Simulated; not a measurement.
# Rb2CuF4: the spin model worked by hand

Task: from a short table of exchange couplings for Rb2CuF4, derive the molecular field and what follows from it.

Calculated with an electronic-structure code; PBE with U = 6 eV on Cu d; plane-wave spin-polarised DFT, collinear, default PAW files, exchange couplings from one run's states.

In doubt: couplings from runs with rigid moments are approximate, which bears on exchange couplings and what follows from them.

### 1. The starting structure

It takes space group I4/mmm (No. 139, tetragonal). The conventional cell has a = 4.195 Å, b = 4.195 Å, c = 13.255 Å, α = 90.00°, β = 90.00°, γ = 90.00°. Nearest to Rb lie 9 F at 2.81 to 2.97 Å. Cu has 6 F at 1.91 to 2.10 Å nearest. Nearest to F lie 1 Cu at 1.91 Å and 5 Rb at 2.81 to 2.97 Å. F has 2 Cu at 2.10 Å and 4 Rb at 2.83 Å nearest. Farther neighbours and most contacts between anions are not listed.

### 2. Given

input.yaml

```yaml
crystal:
  lattice:
    - [-2.09759243, 2.09759243, 6.6272784854]
    - [2.09759243, -2.09759243, 6.6272784854]
    - [4.19518486, 4.19518486, -13.2545569708]
  atoms:
    - { symbol: Rb, position: [0.35661587, 0.35661587, 0.0] }
    - { symbol: Rb, position: [0.35661587, 0.35661587, 0.5] }
    - { symbol: Rb, position: [0.64338413, 0.64338413, 0.0] }
    - { symbol: Rb, position: [0.64338413, 0.64338413, 0.5] }
    - { symbol: Cu, position: [0.0, 0.0, 0.0], spin: 0.8 }
    - { symbol: Cu, position: [0.0, 0.0, 0.5], spin: -0.8 }
    - { symbol: F, position: [0.14435523, 0.14435523, 0.0] }
    - { symbol: F, position: [0.14435523, 0.14435523, 0.5] }
    - { symbol: F, position: [0.85564477, 0.85564477, 0.0] }
    - { symbol: F, position: [0.85564477, 0.85564477, 0.5] }
    - { symbol: F, position: [0.5, 0.0, 0.25] }
    - { symbol: F, position: [0.5, 0.0, 0.75] }
    - { symbol: F, position: [0.0, 0.5, 0.25] }
    - { symbol: F, position: [0.0, 0.5, 0.75] }
magnetization:
  spin_polarized: true
kpoints:
  mp_grid: { grid: [10, 10, 5] }
  band_path:
    path:
      - [0.0, 0.0, 0.0]
      - [-0.5, -0.5, 1.0]
      - [-0.3000889327, -0.6999110673, 1.0]
      - [0.3000889327, -0.3000889327, 0.0]
      - [0.0, 0.0, 0.0]
      - [0.0, 0.0, -0.5]
      - [0.3000889327, -0.3000889327, -0.5]
    npoints: 11
hamiltonian:
  xc: pbe
  hubbard:
    sites: [{ species: Cu, l: d, u_eff: 6.0, starting_ns: occupation_matrices }]
    projectors: ortho-atomic
scf:
  occupations: { method: fermi_dirac, width: 0.1 }
  lower_state_search: "off"
output:
  write_bands: true
  eigenstates:
    nscf_kmesh: { grid: [10, 10, 5] }
    top_band: c130
    exchange_couplings: { magnetic: [{ species: Cu }], moments: rigid }
checkpoint:
  read: ground.run
```

The run is started by

```
> dft run input.yaml --threads 4 --pin off --max-ram 8192MiB --backend cpu --events-out ev --progress --plain --runs-dir out
```

Numbers of over 12 decimals in the logs are rounded to 6 here.

The log of the run:

```text
[...]
k-point 0 ↑: bands = [... 61 lower, 2.9035, 2.9050, 2.9581, 4.4412, 6.6896, 9.0336, 11.5273, 11.9548, ... 11 higher]
  k-point 1 ↑: bands = [... 61 lower, 2.8878, 2.8892, 3.0476, 4.2387, 6.7089, 9.3628, 11.6577, 12.0057, ... 11 higher]
  k-point 2 ↑: bands = [... 61 lower, 2.8718, 3.1587, 3.1832, 3.7516, 6.7352, 10.2023, 11.2460, 12.0916, ... 11 higher]
  k-point 92 ↓: bands = [... 61 lower, 2.8358, 3.1911, 3.2248, 3.7479, 6.7387, 10.9799, 11.4077, 11.4727, ... 11 higher]
Occupation matrices written to <dir>
[key lines of the parts left out:]
SCF converged after 12 iterations
Magnetization: 0.0000 μB (65.0000 up, 65.0000 down)
Free energy (F): -32794.169216 eV
Fermi energy:    5.457241 eV
```

Wall time 5.9 min (4 threads of Arm Neoverse V1, shared host); peak memory 5.4 GiB; 23 min of CPU time.

This run about the antiferromagnetic state, at rigid moments, gave the couplings below. The convention is E = −Σ J_ij e_i·e_j over ordered pairs of unit vectors, so every pair counts twice and J > 0 favours parallel moments. The Cu atoms that carry the moments see the same couplings, so one of them stands for all; s is +1 for neighbours whose moment is parallel in this state and −1 for opposed ones.

| distance (Å) | neighbours z | s | J (meV) |
| --- | --- | --- | --- |
| 4.20 | 4 | -1 | -1.15 |
| 5.93 | 4 | +1 | -0.143 |

Shells beyond 5.93 Å are left out: from this cut on the running sum stays, over the next shells, within 2.5 % of the sum out to 11.1 Å, so closeness to the program's value is partly built in; the exercise shows the formula.

### 3. The molecular field

In mean field each spin sees h = 2 J₀ m along its own direction, with J₀ = Σ z s J (the 2 comes from counting each pair twice). For classical unit spins m = coth x − 1/x with x = h/k_BT, which is x/3 for small x, so order sets in at k_BT = 2 J₀/3.

| distance (Å) | z × s × J | term (meV) | running J₀ (meV) | 2 J₀/3k_B (K) |
| --- | --- | --- | --- | --- |
| 4.20 | 4 × (-1) × (-1.15) | 4.6 | 4.6 | 35.6 |
| 5.93 | 4 × (+1) × (-0.143) | -0.572 | 4.03 | 31.2 |

With k_B = 0.08617 meV/K: T = 2 × 4.028 / (3 × 0.08617) = 31.2 K. The program, summing all shells, gives 31.1 K.

### 4. Energies of other orders

The energy of a collinear order is −Σ z s J a spin, with the signs s of that order. Summed by program over every pair out to 11.1 Å, against the free energies of self-consistent runs at a smearing of 0.1 eV (meV a magnetic atom, above «antiferro q=(0,0,1/2) +−»; q in fractions of the reciprocal vectors of the smallest cell):

| typed order | from the couplings | self-consistent | largest moment (μB) |
| --- | --- | --- | --- |
| antiferro q=(0,1/2,0) +− | 3.44 | 2.38 | 0.78 |
| ferro + | 9.17 | 7.54 | 0.79 |

### 5. What came out

```yaml
j0_from_the_table: 4.03 meV
mean_field_temperature_by_hand: 31.2 K
mean_field_temperature_of_the_program: 31.1 K
```

In words: The table gives J₀ = 4.03 meV and a mean-field temperature of 31.2 K, 0.24 % from the program's value. Summed by distance, the neighbours at 4.20 Å support the order most, with 4.6 meV. The negative terms, 1 of 2, work against the order and lower J₀ by 0.572 meV together. The couplings miss the energies of the other orders by up to 45 %; leaving out the last 1 Å of pairs moves the sums by under 0.01 meV. Couplings as large as those listed do not join the spins in all three directions, so the real order hangs on weaker ones, and an isotropic model of layers or chains alone would not order above 0 K. Mean field leaves out fluctuations and overshoots; the program gave no Tyablikov temperature for this state.

Caveats: In sibling runs with other settings (doping; 4 of 4 at rigid moments) the mean-field temperature, where this order stays the lowest by its couplings, runs from 24.5 to 33.1 K; it is not, or not firmly, in 2 (+0.2 electrons a cell and +0.5 electrons a cell). This exercise is set only for crystals whose listed pairs give the program's mean-field value within 4 %, so that agreement is no test of the method. Temperatures are for classical spins of fixed length. Couplings at rigid moments can miss size and sign. The cell is a computed entry of a database, at its computed volume; whether it is the phase that this substance takes at low temperature was not checked, so the results belong to this structure alone. Left out of this account: 5 Monte Carlo runs that failed a check (kept pairs that miss the full mean field or do not join the spins in all directions, a cold end out of equilibrium, or a doubtful anisotropy). The program's own search for lower states was off in the run that this rests on.

[Logs and program files are shortened in this print: banners, set-up blocks, solver, clock and traceback lines can be left out without a mark of their own.]

[Logs are printed without paths, hosts, clocks, repeated set-up lines and the standing remarks that a program may print on its own settings, such as how far it seeks lower states.]

[Hosts, paths, dates, database ids (printed as entryN), source tags and the programs' standing remarks are cut or masked in the printed files.]

[Where a cell is said to come from a database of computed structures, the database is the Materials Project.]
